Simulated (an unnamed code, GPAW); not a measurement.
# From spin parameters to the magnetic ion

A crystal has the composition M2GeO4, where M is a 3d element. A calculation (PBE+U, spin-orbit coupling in second variation, the unnamed code) gives:

| Item | Value |
| --- | --- |
| S | 1 |
| g, averaged over the cell's ions | 2.1442 (isotropic) |
| moment in its sphere | 1.67 μB |

**Question.** Which ion is it, and why?

The crystal is Ni2GeO4, space group Fd-3m. The spin sits on Ni, with 6 O at 2.05 Å round it. With the usual charges of the other elements M must be +2. High-spin ions of that charge with S = 1 are d8 and d2, Ni and Ti; the sign of the g shift picks Ni²⁺ d⁸. Low-spin ions are left aside. The shift is positive: in a shell more than half full the orbital moment adds to the spin.

Measured cost: 75 s on 4 threads of Arm Neoverse V1, shared host (unnamed code, SCF and magnetic anisotropy, PBE+U, spin-polarised, Ni2GeO4, 14 atoms, k-mesh 3×3×3, cutoff 420 eV).

[Hosts, paths, dates, database ids (printed as entryN), source tags and the programs' standing remarks are cut or masked in the printed files.]
